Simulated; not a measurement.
Computed results, one entry a study.

```
! title: Optical response of AlBiS3 (model structure)
! method: DFT, PBE, plane-wave PAW, default files, scalar-relativistic, independent-particle optical response without local fields (and 2 further levels or steps)
! program: unnamed code
! settings of one run: response mesh 7×7×7, line width 0.2 eV, carrier damping 0.1 eV, cutoff 420 eV, Fermi-Dirac occupations, smearing width 0.1 eV, geometry relaxed
! cost: 3 runs, 1.9 min in all on 2 threads of Arm Neoverse V1, shared host (the runs of this entry)
! notes: The structure was built from a prototype and need not be the compound’s stable phase. The program’s warnings: near symmetry operations not taken and optics on partly filled bands. The Fermi-Dirac width of 0.1 eV acts as an electron temperature of 1200 K in the carriers’ term. In the base run ε includes the program’s bounded estimate of what the bands above those summed add. Along x the bare Drude plasma energy is 3.9 eV; Re ε first rises through zero at 0.84 eV, far lower, because interband transitions screen the carriers. Im ε is 11 there, so the loss peak at that energy is weak. Spin-orbit coupling is left out although heavy atoms are present.
! gap on the path: 0 eV
! main peak of the optical conductivity above 1 eV, first axis: 6.87 eV
! Drude plasma energy, first axis: 3.91 eV
! centre of weight of the strongest loss peak in the window, first axis: 18.9 eV
CELL_PARAMETERS angstrom
3.30047 1.90553 2.69486
-3.30047 1.90553 2.69486
0.00000 -3.81105 2.69486
ATOMIC_POSITIONS crystal
Bi 0.00000 0.00000 0.00000
S 0.50000 0.50000 0.00000
S 0.50000 0.00000 0.50000
S 0.00000 0.50000 0.50000
Al 0.50000 0.50000 0.50000
```

[Logs are printed without paths, hosts, clocks, repeated set-up lines and the standing remarks that a program may print on its own settings, such as how far it seeks lower states.]

[Hosts, paths, dates, database ids (printed as entryN), source tags and the programs' standing remarks are cut or masked in the printed files.]
